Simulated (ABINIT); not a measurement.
**NaHO (P4/nmm): a self-consistent loop beyond G0W0, cycle by cycle**

Aim: iterate the self-energy on NaHO (P4/nmm) and follow the gap from cycle to cycle.

Program: ABINIT 10.8.3. Level of theory: LDA and many-body steps on it, plane waves. Results are calculated unless marked as measured.

### 1. Starting point

It takes space group P4/nmm (No. 129, tetragonal). Conventional cell: a = 4.410 Å, b = 4.410 Å, c = 3.215 Å, α = 90.00°, β = 90.00°, γ = 90.00°. Na has 4 O at 2.33 Å nearest. H has 1 O at 0.97 Å nearest. Nearest to O lie 2 H at 0.97 to 2.25 Å and 4 Na at 2.33 Å. Farther neighbours and most contacts between anions are not listed.

The cell and positions are those that the Materials Project relaxed with its own functionals (PBE, PBE+U or r2SCAN), kept fixed.

### 2. Empty states on the mesh, 2×2×4 mesh, 61 bands

This step: ABINIT 10.8.3; DFT, LDA, plane waves, norm-conserving pseudopotentials.

The sums over transitions need many empty states on a uniform mesh; this step solves for them.

Input file run.abi:

```
acell 3*1.0 Angstrom
rprim 
  4.410346716200 0.000000000000 0.000000000000
  0.000000000000 4.410346716200 0.000000000000
  0.000000000000 0.000000000000 3.215392708200
ntypat 3
znucl 11 1 8
natom 6
typat 1 1 2 2 3 3
xred 
  0.000000000000 0.000000000000 0.000000000000
  0.500000000000 0.500000000000 0.000000000000
  0.000000000000 0.500000000000 0.535675870000
  0.500000000000 0.000000000000 0.464324130000
  0.000000000000 0.500000000000 0.235235840000
  0.500000000000 0.000000000000 0.764764160000
pp_dirpath "pseudos"
pseudos "Na.upf, H.upf, O.upf"
ecut 38
ngkpt 2 2 4
nshiftk 1
shiftk 0 0 0
kptopt 1
chksymbreak 0
iscf -2
irdden 1
istwfk *1
nband 61
nbdbuf 4
tolwfr 1e-09
nstep 60
prtvol 0
indata_prefix "in"
outdata_prefix "out"
tmpdata_prefix "tmp"
```

Launch:

```console
OMP_NUM_THREADS=1 mpirun -n 4 abinit run.abi > log
```

Numbers of over 12 decimals in the logs are rounded to 6 here.

Output:

```text
.Version 10.8.3 of ABINIT. v10.8.2 released Aug 2026.

 Symmetries : space group P4/n m m (#129); Bravais tP (primitive tetrag.)
[... echo of the input left out ...]
== DATASET  1 ==================================================================
-   mpi_nproc: 4, omp_nthreads: 1 (-1 if OMP is not activated)

--- !DatasetInfo
iteration_state: {dtset: 1, }
dimensions: {natom: 6, nkpt: 9, mband: 61, nsppol: 1, nspinor: 1, nspden: 1, mpw: 4789, }
cutoff_energies: {ecut:  38.0, pawecutdg:  -1.0, }
[...]
0.96706    0.99305    1.10211    1.16696    1.16696    1.17562    1.22443    1.26807
   1.31114    1.31114    1.36127    1.36127    1.36583    1.43140    1.44226    1.47263
   1.52651    1.52651    1.54058    1.60434    1.64834
 prteigrs : prtvol=0 or 1, do not print more k-points.

== END DATASET(S) ==============================================================
================================================================================

 -outvars: echo values of variables after computation  --------
            nband          61
             nkpt           9
          spgroup         129
 [... the other variables as echoed above ...]

 Calculation completed.
```

Wall time 30 s (4 MPI ranks of Intel Xeon Platinum 8259CL at 2.50GHz (Skylake/Cascade Lake), shared host); peak memory 0.33 GiB.

Numbers from this step:

```
gap                                                           : 3.194 eV
k of the valence top                                          : 0.5, 0.5, 0
k of the conduction bottom                                    : 0, 0, 0
least direct gap                                              : 3.241 eV
k points computed                                             : 9
lowest point of the top converged band, above the valence top : 40.05 eV
```

On this mesh the gap is 3.194 eV.

The density comes from a self-consistent run that is not shown.

### 3. Screening, 2×2×4 mesh, 57 bands, screening to 106.1 eV

The RPA dielectric matrix is built and inverted for each q.

This step: RPA screening on LDA, plane waves, norm-conserving pseudopotentials.

Changes to run.abi since step 2:

```diff
@@ -24,10 +24,11 @@
 chksymbreak 0
-iscf -2
-irdden 1
 istwfk *1
-nband 61
-nbdbuf 4
-tolwfr 1e-09
-nstep 60
-prtvol 0
+occopt 1
+irdwfk 1
+optdriver 3
+nband 57
+ecuteps 3.9
+inclvkb 2
+awtr 1
+symchi 1
 indata_prefix "in"
```

Output:

```text
.Version 10.8.3 of ABINIT. v10.8.2 released Aug 2026.

 Symmetries : space group P4/n m m (#129); Bravais tP (primitive tetrag.)
[... echo of the input left out ...]
== DATASET  1 ==================================================================
-   mpi_nproc: 4, omp_nthreads: 1 (-1 if OMP is not activated)

--- !DatasetInfo
iteration_state: {dtset: 1, }
dimensions: {natom: 6, nkpt: 9, mband: 57, nsppol: 1, nspinor: 1, nspden: 1, mpw: 4789, }
cutoff_energies: {ecut:  38.0, pawecutdg:  -1.0, }
electrons: {nelect:   3.20000000E+01, charge:   0.00000000E+00, occopt:   1.00000000E+00, tsmear:   1.00000000E-02, }

 SCREENING: Calculation of the susceptibility and dielectric matrices

 Based on a program developped by R.W. Godby, V. Olevano, G. Onida, and L. Reining.
 Incorporated in ABINIT by V. Olevano, G.-M. Rignanese, and M. Torrent.
.Using double precision arithmetic ; gwpc =  8

[... cell and pseudopotentials left out ...]
--------------------------------------------------------------------------------

 ==== K-mesh for the wavefunctions ====
 Number of points in the irreducible wedge :     9
[... list of points left out ...]
 Together with 16 symmetry operations and time-reversal symmetry
 yields    16 points in the full Brillouin Zone.

 ==== Q-mesh for the screening function ====
 Number of points in the irreducible wedge :     9
[... list of points left out ...]
 Together with 16 symmetry operations and time-reversal symmetry
 yields    16 points in the full Brillouin Zone.

 setmesh: FFT mesh size selected  =    32x   32x   24
          total number of points  =        24576

 vcoul_init : cutoff-mode = AUXILIARY_FUNCTION
 q-points for optical limit:   1
     1)      0.000010    0.000020    0.000030

- screening: taking advantage of time-reversal symmetry
- Maximum band index for partially occupied states nbvw = 16
- Remaining bands to be divided among processors   nbcw = 41
- Number of bands treated by each node ~10

 Number of electrons calculated from density =   32.0000; Expected =   32.0000
 average of density, n =  0.075818
 r_s =    1.4657
 omega_plasma =   26.5609 [eV]

 calculating chi0 at frequencies [eV] :
  1    0.000000E+00    0.000000E+00
  2    0.000000E+00    2.656089E+01

--------------------------------------------------------------------------------
  q-point number  1        q = ( 0.000000, 0.000000, 0.000000) [r.l.u.]
--------------------------------------------------------------------------------
[... chi0 elements left out ...]
 For q-point:  0.000010 0.000020 0.000030
  dielectric constant =   2.3442
  dielectric constant without local fields =   2.5605

  Average fulfillment of the sum rule on Im[epsilon] for q-point    1 :     30.87  [%]
[... wings left out ...]
  q-point number  2        q = ( 0.500000, 0.000000, 0.000000) [r.l.u.]
--------------------------------------------------------------------------------
[... chi0 elements left out ...]
  Average fulfillment of the sum rule on Im[epsilon] for q-point    2 :     38.86  [%]

 [... 7 further q-points ...]
```

Run time: 28 s. Hardware: 4 MPI ranks; peak memory 0.89 GiB.

This step gave:

```
ε∞ with local fields, on this mesh, along the program's q direction : 2.344
the same without local fields                                       : 2.561
plasma frequency                                                    : 26.56 eV
plane waves in the screening matrix                                 : 161
```

Local fields lower ε∞ by 8 %. On a Γ-centred mesh this coarse the value itself is usually too large, while a short band sum pulls it down.

### 4. G0W0

The self-energy is evaluated for the states that the input lists, and the levels follow from it, in one-shot runs by the linearised quasiparticle equation.

This step: G0W0 on LDA, plane waves, norm-conserving pseudopotentials.

Changes to run.abi since step 3:

```diff
@@ -27,8 +27,17 @@
 irdwfk 1
-optdriver 3
+optdriver 4
 nband 57
+gwcalctyp 0
+ecutsigx 38
+symsigma 1
+nkptgw 2
+kptgw 
+  0.5000000000 0.5000000000 0.0000000000
+  0.0000000000 0.0000000000 0.0000000000
+bdgw 
+  15 18
+  15 18
 ecuteps 3.9
-inclvkb 2
-awtr 1
-symchi 1
+irdscr 1
+ppmodel 1
 indata_prefix "in"
```

Output:

```text
.Version 10.8.3 of ABINIT. v10.8.2 released Aug 2026.

 Symmetries : space group P4/n m m (#129); Bravais tP (primitive tetrag.)
[... echo of the input left out ...]
== DATASET  1 ==================================================================
-   mpi_nproc: 4, omp_nthreads: 1 (-1 if OMP is not activated)

--- !DatasetInfo
iteration_state: {dtset: 1, }
dimensions: {natom: 6, nkpt: 9, mband: 57, nsppol: 1, nspinor: 1, nspden: 1, mpw: 4789, }
cutoff_energies: {ecut:  38.0, pawecutdg:  -1.0, }
electrons: {nelect:   3.20000000E+01, charge:   0.00000000E+00, occopt:   1.00000000E+00, tsmear:   1.00000000E-02, }

 SIGMA: Calculation of the GW corrections

 Based on a program developped by R.W. Godby, V. Olevano, G. Onida, and L. Reining.
 Incorporated in ABINIT by V. Olevano, G.-M. Rignanese, and M. Torrent.
.Using double precision arithmetic ; gwpc =  8

[... cell and pseudopotentials left out ...]
--------------------------------------------------------------------------------

 ==== K-mesh for the wavefunctions ====
 Number of points in the irreducible wedge :     9
[... list of points left out ...]
 Together with 16 symmetry operations and time-reversal symmetry
 yields    16 points in the full Brillouin Zone.

 ==== Q-mesh for screening function ====
 Number of points in the irreducible wedge :     9
[... list of points left out ...]
 Together with 16 symmetry operations and time-reversal symmetry
 yields    16 points in the full Brillouin Zone.

 vcoul_init : cutoff-mode = AUXILIARY_FUNCTION
 q-points for optical limit:   1
     1)      0.000010    0.000020    0.000030
 setmesh: FFT mesh size selected  =    48x   48x   36
          total number of points  =        82944

 Number of electrons calculated from density =   32.0000; Expected =   32.0000
 average of density, n =  0.075818
 r_s =    1.4657
 omega_plasma =   26.5609 [eV]

 === KS Band Gaps ===
  >>>> For spin  1
   Minimum direct gap =   3.2410 [eV], located at k-point      :   0.0000  0.0000  0.0000
   Fundamental gap    =   3.1944 [eV], Top of valence bands at :   0.5000  0.5000  0.0000
                                       Bottom of conduction at :   0.0000  0.0000  0.0000
 SIGMA fundamental parameters:
 PLASMON POLE MODEL  1
 number of plane-waves for SigmaX                 4789
 number of plane-waves for SigmaC and W            161
 number of plane-waves for wavefunctions          4789
 number of bands                                    57
 number of independent spin polarizations            1
 number of spinorial components                      1
 number of k-points in IBZ                           9
 number of q-points in IBZ                           9
 number of symmetry operations                      16
 number of k-points in BZ                           16
 number of q-points in BZ                           16
 number of frequencies for dSigma/dE                 9
 frequency step for dSigma/dE [eV]                0.25
 number of omega for Sigma on real axis              0
 max omega for Sigma on real axis  [eV]           0.00
 zcut for avoiding poles [eV]                     0.10

 EPSILON^-1 parameters (SCR file):
 dimension of the eps^-1 matrix on file            161
 dimension of the eps^-1 matrix used               161
 number of plane-waves for wavefunctions          4789
 number of bands                                    57
 number of q-points in IBZ                           9
 number of frequencies                               2
 number of real frequencies                          1
 number of imag frequencies                          1

 matrix elements of self-energy operator (all in [eV])

 Perturbative Calculation

--- !SelfEnergy_ee
iteration_state: {dtset: 1, }
kpoint     : [   0.500,    0.500,    0.000, ]
spin       : 1
KS_gap     :    6.001
QP_gap     :    9.239
Delta_QP_KS:    3.238
data: !SigmaeeData |
     Band     E0 <VxcDFT>   SigX SigC(E0)      Z dSigC/dE  Sig(E)    E-E0       E
       15  -0.607 -18.975 -24.863   4.367   0.795  -0.257 -20.185  -1.209  -1.817
       16  -0.607 -18.975 -24.863   4.367   0.795  -0.257 -20.185  -1.209  -1.817
       17   5.394 -10.520  -5.329  -2.842   0.864  -0.157  -8.491   2.029   7.423
       18   5.394 -10.520  -5.329  -2.842   0.864  -0.157  -8.491   2.029   7.423

--- !SelfEnergy_ee
iteration_state: {dtset: 1, }
kpoint     : [   0.000,    0.000,    0.000, ]
spin       : 1
KS_gap     :    3.241
QP_gap     :    6.243
Delta_QP_KS:    3.002
data: !SigmaeeData |
     Band     E0 <VxcDFT>   SigX SigC(E0)      Z dSigC/dE  Sig(E)    E-E0       E
       15  -0.654 -18.927 -24.845   4.367   0.796  -0.257 -20.161  -1.234  -1.888
       16  -0.654 -18.927 -24.845   4.367   0.796  -0.257 -20.161  -1.234  -1.888
       17   2.587 -10.080  -5.449  -2.600   0.870  -0.150  -8.313   1.767   4.354
       18   6.670 -10.454  -4.999  -2.929   0.862  -0.161  -8.278   2.177   8.846

== END DATASET(S) ==============================================================
================================================================================

 -outvars: echo values of variables after computation  --------
           etotal      0.0000000000E+00
            nband          57
             nkpt           9
          spgroup         129
 [... the other variables as echoed above ...]

 Calculation completed.
```

Wall time 7 s (4 MPI ranks); peak memory 0.63 GiB; 27 s of CPU time.

This step gave:

| Property | Result |
| --- | --- |
| G0W0 gap on the points computed | 6.171 eV |
| starting gap on the mesh | 3.194 eV |
| k of the valence top | 0.5, 0.5, 0 |
| k of the conduction bottom | 0, 0, 0 |
| Z at the valence top | 0.795 |
| Z at the conduction bottom | 0.87 |
| least direct G0W0 gap on the computed points | 6.242 eV |

The gap on the mesh goes from 3.19 eV to 6.17 eV, a correction of +2.98 eV.

### 5. evGW0, cycle 1

This step: evGW0 on LDA, plane waves, norm-conserving pseudopotentials.

Changes to run.abi since step 4:

```diff
@@ -29,12 +29,26 @@
 nband 57
-gwcalctyp 0
+gwcalctyp 10
 ecutsigx 38
 symsigma 1
-nkptgw 2
+nkptgw 9
 kptgw 
+  0.0000000000 0.0000000000 0.0000000000
+  0.5000000000 0.0000000000 0.0000000000
   0.5000000000 0.5000000000 0.0000000000
-  0.0000000000 0.0000000000 0.0000000000
+  0.0000000000 0.0000000000 0.2500000000
+  0.5000000000 0.0000000000 0.2500000000
+  0.5000000000 0.5000000000 0.2500000000
+  0.0000000000 0.0000000000 0.5000000000
+  0.5000000000 0.0000000000 0.5000000000
+  0.5000000000 0.5000000000 0.5000000000
 bdgw 
-  15 18
-  15 18
+  11 26
+  11 26
+  11 26
+  11 26
+  11 26
+  11 26
+  11 26
+  11 26
+  11 26
 ecuteps 3.9
```

Output:

```text
.Version 10.8.3 of ABINIT. v10.8.2 released Aug 2026.

 Symmetries : space group P4/n m m (#129); Bravais tP (primitive tetrag.)
[... echo of the input left out ...]
== DATASET  1 ==================================================================
-   mpi_nproc: 4, omp_nthreads: 1 (-1 if OMP is not activated)

--- !DatasetInfo
iteration_state: {dtset: 1, }
dimensions: {natom: 6, nkpt: 9, mband: 57, nsppol: 1, nspinor: 1, nspden: 1, mpw: 4789, }
cutoff_energies: {ecut:  38.0, pawecutdg:  -1.0, }
electrons: {nelect:   3.20000000E+01, charge:   0.00000000E+00, occopt:   1.00000000E+00, tsmear:   1.00000000E-02, }

 SIGMA: Calculation of the GW corrections

 Based on a program developped by R.W. Godby, V. Olevano, G. Onida, and L. Reining.
 Incorporated in ABINIT by V. Olevano, G.-M. Rignanese, and M. Torrent.
.Using double precision arithmetic ; gwpc =  8

[... cell and pseudopotentials left out ...]
--------------------------------------------------------------------------------

 ==== K-mesh for the wavefunctions ====
 Number of points in the irreducible wedge :     9
[... list of points left out ...]
 Together with 16 symmetry operations and time-reversal symmetry
 yields    16 points in the full Brillouin Zone.

 ==== Q-mesh for screening function ====
 Number of points in the irreducible wedge :     9
[... list of points left out ...]
 Together with 16 symmetry operations and time-reversal symmetry
 yields    16 points in the full Brillouin Zone.

 vcoul_init : cutoff-mode = AUXILIARY_FUNCTION
 q-points for optical limit:   1
     1)      0.000010    0.000020    0.000030
 setmesh: FFT mesh size selected  =    48x   48x   36
          total number of points  =        82944

 Number of electrons calculated from density =   32.0000; Expected =   32.0000
[...]
spin       : 1
KS_gap     :    7.881
QP_gap     :   11.181
Delta_QP_KS:    3.300
data: !SigmaeeData |
     Band     E_DFT   <VxcDFT>   E(N-1)  <Hhartree>   SigX  SigC[E(N-1)]    Z     dSigC/dE  Sig[E(N)]  DeltaE  E(N)_pert E(N)_diago
[...]
--- !SelfEnergy_ee
iteration_state: {dtset: 1, }
kpoint     : [   0.500,    0.500,    0.500, ]
spin       : 1
KS_gap     :    9.078
QP_gap     :   12.438
Delta_QP_KS:    3.360
data: !SigmaeeData |
     Band     E_DFT   <VxcDFT>   E(N-1)  <Hhartree>   SigX  SigC[E(N-1)]    Z     dSigC/dE  Sig[E(N)]  DeltaE  E(N)_pert E(N)_diago
[...]
25    17.271   -12.248    17.271    29.519    -4.906    -3.965     0.802    -0.246    -9.539     2.709    19.981    20.648
       26    17.271   -12.248    17.271    29.519    -4.906    -3.965     0.802    -0.246    -9.539     2.709    19.981    20.648

 New Fermi energy :        4.576405E-02 Ha ,    1.245303E+00 eV

 === QP Band Gaps ===
  >>>> For spin  1
   Minimum direct gap =   6.8239 [eV], located at k-point      :   0.0000  0.0000  0.0000
   Fundamental gap    =   6.7463 [eV], Top of valence bands at :   0.5000  0.5000  0.0000
                                       Bottom of conduction at :   0.0000  0.0000  0.0000

 writing QP data on file : out_QPS

 Convergence of QP corrections
 >>>>> For spin  1 <<<<<
.  kptgw no:  1; Maximum DeltaE = (  -1.234   0.000) for band index: 16
.  kptgw no:  2; Maximum DeltaE = (  -1.383   0.000) for band index: 15
.  kptgw no:  3; Maximum DeltaE = (  -1.562   0.000) for band index: 11
[...]
.  kptgw no:  8; Maximum DeltaE = (   2.812   0.000) for band index:  9
.  kptgw no:  9; Maximum DeltaE = (  -1.311  -0.000) for band index: 15

== END DATASET(S) ==============================================================
================================================================================

 -outvars: echo values of variables after computation  --------
           etotal      0.0000000000E+00
            nband          57
             nkpt           9
          spgroup         129
 [... the other variables as echoed above ...]

 Calculation completed.
```

Wall time 75 s (4 MPI ranks); peak memory 1.4 GiB.

Numbers from this step:

```yaml
quasiparticle_gap_on_the_mesh: 6.746 eV
gap_of_the_density_functional_on_the_mesh: 3.194 eV
k_of_the_valence_top: 0.5, 0.5, 0
k_of_the_conduction_bottom: 0, 0, 0
z_at_the_valence_top: 0.795
z_at_the_conduction_bottom: 0.87
least_direct_quasiparticle_gap_on_the_computed_points: 6.823 eV
```

Against G0W0 in ABINIT (2×2×4 mesh, 57 bands, screening to 106.1 eV, Godby-Needs plasmon pole), the gap moves by +0.575 eV. This first cycle still uses the starting levels; it takes the full correction, at all points of the mesh, and its linearised value is 6.171 eV.

### 6. evGW0, cycle 2

The corrected levels of the last cycle go back in.

Changes to run.abi since step 5:

```diff
@@ -56,2 +56,3 @@
 ppmodel 1
+irdqps 1
 indata_prefix "in"
```

Output:

```text
.Version 10.8.3 of ABINIT. v10.8.2 released Aug 2026.

 Symmetries : space group P4/n m m (#129); Bravais tP (primitive tetrag.)
[... echo of the input left out ...]
== DATASET  1 ==================================================================
-   mpi_nproc: 4, omp_nthreads: 1 (-1 if OMP is not activated)

--- !DatasetInfo
iteration_state: {dtset: 1, }
dimensions: {natom: 6, nkpt: 9, mband: 57, nsppol: 1, nspinor: 1, nspden: 1, mpw: 4789, }
cutoff_energies: {ecut:  38.0, pawecutdg:  -1.0, }
[...]
.  kptgw no:  3; Maximum DeltaE = (  -0.148  -0.000) for band index:  9
[...]
.  kptgw no:  8; Maximum DeltaE = (   0.066   0.000) for band index: 15
.  kptgw no:  9; Maximum DeltaE = (   0.064   0.000) for band index: 15

== END DATASET(S) ==============================================================
================================================================================

 -outvars: echo values of variables after computation  --------
           etotal      0.0000000000E+00
            nband          57
             nkpt           9
          spgroup         129
 [... the other variables as echoed above ...]

 Calculation completed.
```

Run time: 80 s. Hardware: 4 MPI ranks; peak memory 1.4 GiB.

This step gave:

* quasiparticle gap on the mesh: 6.649 eV
* gap of the density functional on the mesh: 3.194 eV
* k of the valence top: 0.5, 0.5, 0
* k of the conduction bottom: 0, 0, 0
* least direct quasiparticle gap on the computed points: 6.722 eV

Against the cycle before, the gap moves by −0.097 eV.

[end of part 1 of 3]

[Paths, hosts, dates, memory and timing lines, banners, echoed tables and standing remarks are left out of the program output.]

[Logs are printed without paths, hosts, clocks, repeated set-up lines and the standing remarks that a program may print on its own settings, such as how far it seeks lower states.]

[Runs of the session that timed out or met a known fault of the program may be left out.]

[Hosts, paths, dates, database ids (printed as entryN), source tags and the programs' standing remarks are cut or masked in the printed files.]

[G0W0 gaps are taken among the corrected bands and points alone; a level outside them can change the order at an edge.]

[Where the unnamed code stands beside ABINIT at settings called matched, ABINIT's density can come from a denser mesh and the files from another edition; pairs whose starting gaps differed by over 0.03 eV were left out, so agreement reads better than it is.]
